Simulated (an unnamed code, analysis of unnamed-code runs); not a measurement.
# MgS (Fm-3m): V_S, q = +1, part 2 of 2

Wanted: the geometry of V_S at charge +1 in MgS (Fm-3m), and the states that it brings. We take a cell of 54 host atoms with 1 S taken out.

unnamed code; plane-wave PAW DFT, PBE; relaxation and single points of a defect supercell at fixed charge in a uniform background.

So far: Starting point; Relaxing the atoms, PBE.

**3. Levels and charges at this geometry**

Level of this step: plane-wave PAW DFT, PBE; single point of a charged defect supercell on the structure relaxed with PBE (unnamed code).

The relaxed structure is kept and the sampling changed to a 2×2×2 shifted mesh. This run also reports how far each state near the gap is spread, and the spin density at the nuclei.

The sampling is now a 2×2×2 shifted mesh.

Input file qp1_M1.point/input.yaml:

```yaml
crystal:
  checkpoint: "../qp1_M1.relax_smeared.run"
  host: checkpoint
total_charge: 1
basis:
  ecutwfc: 420
  xc_grid: 2
hamiltonian:
  xc: pbe
kpoints:
  mp_grid: { grid: [2, 2, 2], shift: [0.5, 0.5, 0.5] }
magnetization:
  spin_polarized: true
  initial_magnetization: 1
  spin_locking: { lock_magnetization: hard }
scf:
  occupations: { method: fermi_dirac, width: 0.01 }
  max_iter: 100
output:
  forces: true
  eigenvalues: true
  charged_corrections:
    epsilon: 5.53
    static_epsilon: 14.81
    defect_position: [0.5, 0.5, 0.5]
  eigenstates: { localisation: true }
  populations: true
  efg: {}
  band_densities: [{ bands: [v1, v1] }, { bands: [c1, c1] }]
  write_density: true
  write_potential: true
  volumetric_format: npy
checkpoint:
  read: "../qp1_M1.relax_smeared.run"
  write: "../qp1_M1.point.run"
  compress: false
  write_wavefunctions: false
  write_every: 100000
```

On the command line:

```
> dft run input.yaml --threads 4 --pin off --max-ram 7536MiB --backend cpu --events-out ev --progress --plain --runs-dir out
```

Numbers of over 12 decimals in the logs are rounded to 6 here.

What it wrote:

```text
[...]
crystal.checkpoint: the structure is that of <dir>, a `relax` run, at its step 4: its result, under pbe at a charge of 1 e; 53 atoms read, 0 with a starting moment; crystal.structure_sha256 for this input is
[...]
Crystal: 53 atoms, lattice volume = 965.478 Å³
Basis set: ecut = 420 eV, 18883 PW (Γ), exchange–correlation on 150×150×150 points (8 copies of the dense FFT grid, shifted against one another)
Bands: 266, of which v1, the nominal top of the filled ones, is band 213 counted from 1 (212 counted from 0)
Symmetry: 1 space group operations
[...]
k-points: 4 of 8 (time reversal used)
[...]
Starting moments: Σ|m| = 1 μB on 53 of 53 sites; this step starts from the density that it was given
[...]
SCF iter   7: F=-75477.975082 eV  HF=-75477.975082 eV  |F-HF|=6.84e-9  |Δ(HF+E_count)|=   6.26e-9  Δρ=4.88e-7 (↑4.88e-7 ↓4.51e-7)  dr2=1.33e-8  dr2_m=3.58e-11  M=1.000 μB ∫|m|=1.029 μB  ethr=2.35e-11  ⟨swp⟩=16.8  Hψ=16769  notcnv=0
SCF 1 converged in 7 iterations: F = -75477.975082 eV  dr2 = 1.33e-8
[...]
SCF converged after 7 iterations
Stability checked in part: among states of this total moment the steps that led to this state did not find it unstable. No probe was made; neither looks for a lower state of another moment (fixed_total_moment; see scf.lower_state_search)
Magnetization: 1.0000 μB (213.0000 up, 212.0000 down)
Absolute magnetization: 1.0285 μB (∫|ρ↑−ρ↓|, with the PAW one-centre terms)
[...]
Per-site moments (μB) at R_I (Å): [(-4.230546686124966e-5, 1.068384), (0.000263557, 1.077193), (0.00173231, 1.076688), [... 50 left out ...]
Free energy (F): -75477.975082 eV
[...]
Internal energy: -75477.975082 eV  (E = F + TS)
E sigma→0 (E₀):  -75477.975082 eV
Fermi energy:    8.006630 (↑ 8.426605, ↓ 7.113017) eV
[...]
--- Forces (eV/Å), atoms counted from 1 ---
  atom   1  Mg     0.00097478     0.00079356    -0.00047442
  atom   2  S     -0.00259476    -0.00383392    -0.00086623
  [... 25 atoms left out ...]
  atom  28  Mg    -0.00160678    -0.00319748     0.04969571
  atom  29  S      0.01361634     0.02061157     0.00508608
  [... 2 atoms left out ...]
  atom  32  Mg    -0.00391065     0.05125206    -0.00200045
  [... 1 atom left out ...]
  atom  34  Mg    -0.04965892     0.00055319    -0.00089748
  [... 4 atoms left out ...]
  atom  39  S     -0.01815565     0.01156147     0.00249245
  [... 3 atoms left out ...]
  atom  43  S     -0.01527240    -0.00004097     0.02051440
  atom  44  Mg     0.05193719    -0.00128424    -0.00391265
  atom  45  S      0.00366109     0.01401920     0.01809098
  atom  46  Mg     0.00112917    -0.05247284    -0.00322563
  [... 3 atoms left out ...]
  atom  50  Mg     0.00167669     0.00146103    -0.05280308
  [... 3 atoms left out ...]
  max |Σ_I F_I| component: 1.75e-6 eV/Å
--- PAW observables at the nuclei: V_zz in 10²¹ V/m², potentials from the cell's mean, atoms counted from 1 ---
  [... 54 lines on atoms farther from the defect left out ...]
  atom  28  Mg V_zz =    +0.838690   η = 0.0137   by run symmetry: allowed
            electrostatic potential = -1100.516332 V   contact ρ = 7796.926614 e/Å³   contact ρ_s (e/Å³): all electrons +0.215881, valence +0.211446
  atom  29  S  V_zz =    +1.414282   η = 0.5056   by run symmetry: allowed
[...]
atom  32  Mg V_zz =    +0.841116   η = 0.0169   by run symmetry: allowed
[...]
atom  34  Mg V_zz =    +0.844852   η = 0.0509   by run symmetry: allowed
[...]
atom  39  S  V_zz =    +1.333854   η = 0.5961   by run symmetry: allowed
[...]
atom  43  S  V_zz =    +1.332233   η = 0.5902   by run symmetry: allowed
[...]
atom  44  Mg V_zz =    +0.840294   η = 0.0403   by run symmetry: allowed
[...]
atom  45  S  V_zz =    +1.406756   η = 0.5075   by run symmetry: allowed
[...]
atom  46  Mg V_zz =    +0.842063   η = 0.0145   by run symmetry: allowed
[...]
atom  50  Mg V_zz =    +0.842216   η = 0.0151   by run symmetry: allowed
[...]
--- Charged-cell corrections in eV (Makov–Payne, q = +1.000 e, ε = 5.530 of the electrons, 14.810 with the ions) ---
[...]
E_corr1          = +0.380472  (monopole, q²α_M/2εL)
  F Makov-Payne    = n/a  (the rows are of the electrons' constant alone; dft place-levels tells what screens the charge)
[...]
--- Band table (eV; the first three rows and the last of 8) ---
[...]
[... further k-points left out ...]
--- Löwdin populations: 53 sites ---
  site symbol       q [e]    m [muB]
     0     Mg      8.5452     0.0007
     1      S      7.2875     0.0003
  [... 25 atoms left out ...]
    27     Mg      8.6122     0.0656
    28      S      7.2816     0.0120
  [... 2 atoms left out ...]
    31     Mg      8.6119     0.0652
  [... 1 atom left out ...]
    33     Mg      8.6118     0.0652
  [... 4 atoms left out ...]
    38      S      7.2818     0.0128
  [... 3 atoms left out ...]
    42      S      7.2817     0.0128
    43     Mg      8.6119     0.0652
    44      S      7.2817     0.0120
    45     Mg      8.6118     0.0652
  [... 3 atoms left out ...]
    49     Mg      8.6116     0.0650
  [... 3 atoms left out ...]
  spilling = 0.009887 (of n_electrons = 425.000000)
--- Band densities, each state counted as filled ---
  window                                       electrons  max residual (eV)  cut levels
  bands: [v1, v1]                    1.000000 + 1.000000             7.2e-5           0
  bands: [c1, c1]                    1.000000 + 1.000000             2.4e-4           0
```

Elapsed: 2.1 min, on 4 threads of Intel Xeon Platinum 8488C (Sapphire Rapids), shared host; peak memory 4.9 GiB.

Under PBE at a 2×2×2 shifted mesh the largest force component on this structure is 0.05 eV/Å.

States next to the filling edge at the first k-point, on the run's own zero (eigenstates.tsv). The participation number counts the atoms that a state is spread over, of 53; bands count from 0.

| spin | band | energy (eV) | occupation | participation | largest share on | share |
| --- | --- | --- | --- | --- | --- | --- |
| down | 206 | 5.548 | 1.00 | 22.9 | S20 | 0.09 |
| down | 207 | 5.576 | 1.00 | 28.6 | S16 | 0.05 |
| down | 208 | 5.669 | 1.00 | 29.8 | S2 | 0.05 |
| down | 209 | 5.669 | 1.00 | 29.8 | S2 | 0.05 |
| down | 210 | 5.911 | 1.00 | 29.7 | S35 | 0.05 |
| down | 211 | 5.912 | 1.00 | 29.7 | S51 | 0.05 |
| down | 212 | 8.308 | 0.00 | 16.1 | Mg28 | 0.10 |
| down | 213 | 9.668 | 0.00 | 37.7 | Mg1 | 0.06 |
| down | 214 | 9.682 | 0.00 | 36.3 | Mg42 | 0.06 |
| down | 215 | 9.682 | 0.00 | 36.3 | Mg38 | 0.06 |
| down | 216 | 9.909 | 0.00 | 38.5 | Mg27 | 0.05 |
| up | 207 | 5.570 | 1.00 | 28.7 | S16 | 0.05 |
| up | 208 | 5.663 | 1.00 | 30.0 | S2 | 0.05 |
| up | 209 | 5.663 | 1.00 | 30.0 | S2 | 0.05 |
| up | 210 | 5.906 | 1.00 | 29.4 | S35 | 0.05 |
| up | 211 | 5.906 | 1.00 | 29.4 | S51 | 0.05 |
| up | 212 | 7.391 | 1.00 | 14.0 | Mg28 | 0.10 |
| up | 213 | 9.577 | 0.00 | 34.2 | Mg1 | 0.05 |
| up | 214 | 9.668 | 0.00 | 37.0 | Mg42 | 0.06 |
| up | 215 | 9.668 | 0.00 | 37.0 | Mg38 | 0.06 |
| up | 216 | 9.838 | 0.00 | 35.3 | Mg27 | 0.06 |
| up | 217 | 9.997 | 0.00 | 36.3 | Mg15 | 0.07 |

Under PBE at the first k-point of a 2×2×2 shifted mesh, the highest filled state is spin up, spread over 14 of 53 atoms, and the lowest empty one, 0.92 eV above it, is spin down, spread over 16 of 53 atoms.

Löwdin populations of the atoms near the centre, and their excess over far atoms of the same element, which can also hold differences between inequivalent host sites (the log counts sites from 0):

| atom | distance from the centre (Å) | electrons | excess |
| --- | --- | --- | --- |
| Mg46 | 2.73 | 8.612 | 0.058 |
| Mg44 | 2.73 | 8.612 | 0.058 |
| Mg50 | 2.73 | 8.612 | 0.058 |
| Mg28 | 2.73 | 8.612 | 0.059 |
| Mg34 | 2.74 | 8.612 | 0.058 |
| Mg32 | 2.74 | 8.612 | 0.058 |
| S45 | 3.65 | 7.282 | -0.011 |
| S43 | 3.65 | 7.282 | -0.011 |

The atoms' spheres hold 0.24 of the 1 μB, none over 0.02 μB.

Isotropic hyperfine couplings from the contact spin densities (Fermi contact term with core polarisation, no dipolar part), the largest:

| atom | isotope | distance from the centre (Å) | contact spin density (e/Å³) | A (MHz) |
| --- | --- | --- | --- | --- |
| Mg28 | 25Mg | 2.73 | 0.216 | -8.8 |
| Mg44 | 25Mg | 2.73 | 0.214 | -8.7 |
| Mg34 | 25Mg | 2.74 | 0.213 | -8.7 |
| Mg32 | 25Mg | 2.74 | 0.213 | -8.7 |
| Mg46 | 25Mg | 2.73 | 0.213 | -8.6 |
| Mg50 | 25Mg | 2.73 | 0.212 | -8.6 |
| S22 | 33S | 3.65 | 0.141 | 7.2 |
| S29 | 33S | 3.65 | 0.140 | 7.1 |
| S10 | 33S | 3.66 | 0.140 | 7.1 |
| S45 | 33S | 3.65 | 0.140 | 7.1 |

Spin density in the ac plane at fractional y = 0.500, through the centre, with atoms of S within 0.45 Å of it.

Ten even steps from '_' (-0.02 × 1e-2 e/Å³) to '@' (3.71 × 1e-2 e/Å³), each cell a mean:
```
______________________________________________________________
____....____________________......____________________________
____..::..____________________::..____________________________
______________________________________________________________
____________....____________..________________________________
__________....____________________..__________________________
______________________......__________________________________
__________________....::----::::..____________________________
__________________..--==++++++==--::..________________________
__________________::==++####%%##**++--..______________________
__________..______..--++##%%@@@@%%##++--..______..____..______
__....::..__..______::++##%%@@@@@@%%##++--..____..____::....__
____......____..____..--++##%%@@@@@@%%**==::______..____....__
______________________..--++##%%%%%%%%**++::..________________
________________________..--==**####****==::..________________
____________________________..--========--::..________________
________________________________..::::::....__________________
______________________________________________________________
____________________________....________________....__________
__________________________________..____________..____________
____________________________....______________________....____
____________________________......____________________..::..__
______________________________....______________________....__
______________________________________________________________
```
Columns run along a (11.1 Å), rows up along c (11.1 Å). Atoms in or near the plane, at fractional coordinates: S at (0.17, 0.17), S at (0.17, 0.50), S at (0.17, 0.83), S at (0.50, 0.17), S at (0.50, 0.83), S at (0.83, 0.17), S at (0.83, 0.50), S at (0.83, 0.83).

Valence density in the ac plane at fractional y = 0.500, through the centre, with atoms of S within 0.45 Å of it. It is the smooth field of the valence electrons, not physical close to the nuclei.

Ten even steps from '_' (0.0 e/Å³) to '@' (1.1 e/Å³), each cell a mean:
```
____......______________........____________........__________
__..--++++--::________..--==++==::..______..::==**++--..______
__::++@@@@@@**--..____..==%%@@@@##--..____..--##@@@@%%++::____
__..==@@##--%%##--..__..--%%%%--##%%==..____::**@@====@@++::__
____::**@@++##@@++..____..++@@****@@**::____..--##%%**@@%%--..
______::++%%@@%%++::______..==##@@@@**::..____..::**%%@@##--..
________..::----::..__________::--==--..__________..::----::..
______________....________________....__________________..____
__........__________________________________........__________
__..--++**==::____________________________..::++**++--..______
__::++@@@@@@##--..________________________..--##@@@@%%++::____
__..==@@##::%%##--..________________________::##@@--++@@++..__
____::++@@**##@@++::________________________..--%%%%**@@##--..
______..==##@@%%++::__________________________..--**%%@@**--..
________..::----::..______________________________..------::..
______________________________________________________________
__........______________..::....____________........__________
__::==++++==::________..--++**++::..______..--++**++--..______
__::**@@@@@@##--..____..==%%@@@@%%==..____..--%%@@@@@@++::____
__..++@@**--%%##--____..--%%%%::**%%==..____::##@@--++@@++..__
____::**@@**%%@@++..____..==%%%%##@@**::____..--##%%**@@##--..
______::==%%@@%%==::______..--**%%%%++::..____..::++%%%%**--..
________..::----::..__________..::--::..__________..::--::..__
______________..______________________________________________
```
Columns run along a (11.1 Å), rows up along c (11.1 Å). Atoms in or near the plane, at fractional coordinates: S at (0.17, 0.17), S at (0.17, 0.50), S at (0.17, 0.83), S at (0.50, 0.17), S at (0.50, 0.83), S at (0.83, 0.17), S at (0.83, 0.50), S at (0.83, 0.83).

Electrostatic potential energy in the ac plane at fractional y = 0.500, through the centre, with atoms of S within 0.45 Å of it. With pseudopotentials it is smooth inside the atoms' cores, unlike the true potential.

Values in eV, 13 rows by 16 columns, each cell a mean:
```
  9   7   6   9   9   9   8   5   9   9   9   9   5   7   9   9
  9  -8 -24 -10   8   9   0 -24 -15   6   9   7 -20 -21  -1   9
  9   4 -21 -27   1  10   7 -15 -26  -8   9   9  -5 -23 -19   7
  9   9   7   1   7   9   9   8   2   4   9   9   9   6   3   9
 10   9   9  10   9  10  10  10  10   9  10   9   8   9   9   9
  9  -5 -17  -1   9  10  10  10  10  10   9   6 -15 -12   6   9
  9  -1 -25 -26   3  10  10  10  10  10  10   8 -16 -25 -15   8
  9   9   1  -9   4   9   9  10  10  10  10   9   7  -5  -5   8
 10   9  10   9   9  10   9   9  10  10  10   9   9  10   9   9
  9   0  -4   7   9   9   4  -7   3   9   9   7  -6  -1   9   9
  9  -9 -26 -19   7  10   2 -26 -24  -1  10   7 -21 -25  -9   9
  9   7 -11 -20   3   9   9  -2 -18  -5   9   9   3 -16 -12   8
  9   9   9   8   9  10   9   9   8   8  10   9   9   9   8   9
```
Columns run along a (11.1 Å; values clipped at the 3rd and 97th percentile), rows up along c (11.1 Å). Atoms in or near the plane, at fractional coordinates: S at (0.17, 0.17), S at (0.17, 0.50), S at (0.17, 0.83), S at (0.50, 0.17), S at (0.50, 0.83), S at (0.83, 0.17), S at (0.83, 0.50), S at (0.83, 0.83).

From the caveats of place-levels on the PBE run of this state at a 2×2×2 shifted mesh, each cut to its opening words:

- charge +1 (1 μB): its alignment with the host at atomic sites is doubtful: the cell is too small to show whether the defect's potential has decayed: take a larger one

**4. Summary of results**

- charge: +1
- total moment: 1.00 μB, locked in the input
- energy gained in the first finished relaxation of this state as set up: 0.70 eV, from the randomly displaced start
- largest displacement from the ideal sites: 0.12 Å
- atoms nearest to the centre: Mg 2.73, Mg 2.73, Mg 2.73, Mg 2.73, Mg 2.74, Mg 2.74 Å
- highest filled state at the first k-point: spin up, spread over 14 of 53 atoms
- lowest empty state at the first k-point: 0.92 eV above it, spin down, spread over 16 of 53 atoms
- largest contact hyperfine coupling: -8.8 MHz (25Mg, Mg28)

In words: At charge +1 the cell relaxes by 0.70 eV from its start (a figure that depends in part on that start) in its first finished relaxation; after the last one (PBE) atoms stand up to 0.12 Å from the ideal sites; at the first k-point the highest filled state is spread over 14 of 53 atoms and the lowest empty one lies 0.92 eV above it. place-levels (PBE) holds charge +1 at 1 μB. The energy fell by 0.695 eV from the randomly displaced start; against the sites as typed, Mg50 ends farthest off, by 0.12 Å, once the mean shift is taken out. Against a neutral run at the same places, place-levels reads the difference in charge as narrow (1.06 Å where it is widest against the cell, wide from 1.57 Å); the carrier so read can be that of either run. Limits: PBE makes the gap too small and tends to spread out bound carriers.

[Logs are printed without paths, hosts, clocks, repeated set-up lines and the standing remarks that a program may print on its own settings, such as how far it seeks lower states.]

[Hosts, paths, dates, database ids (printed as entryN), source tags and the programs' standing remarks are cut or masked in the printed files.]

[A defect's name tells the site on which it was built; relaxed atoms can leave that site.]

[For some hosts the program warned that the k-mesh of the response run may be too coarse for force constants and the static dielectric constant; such warnings are not shown here.]
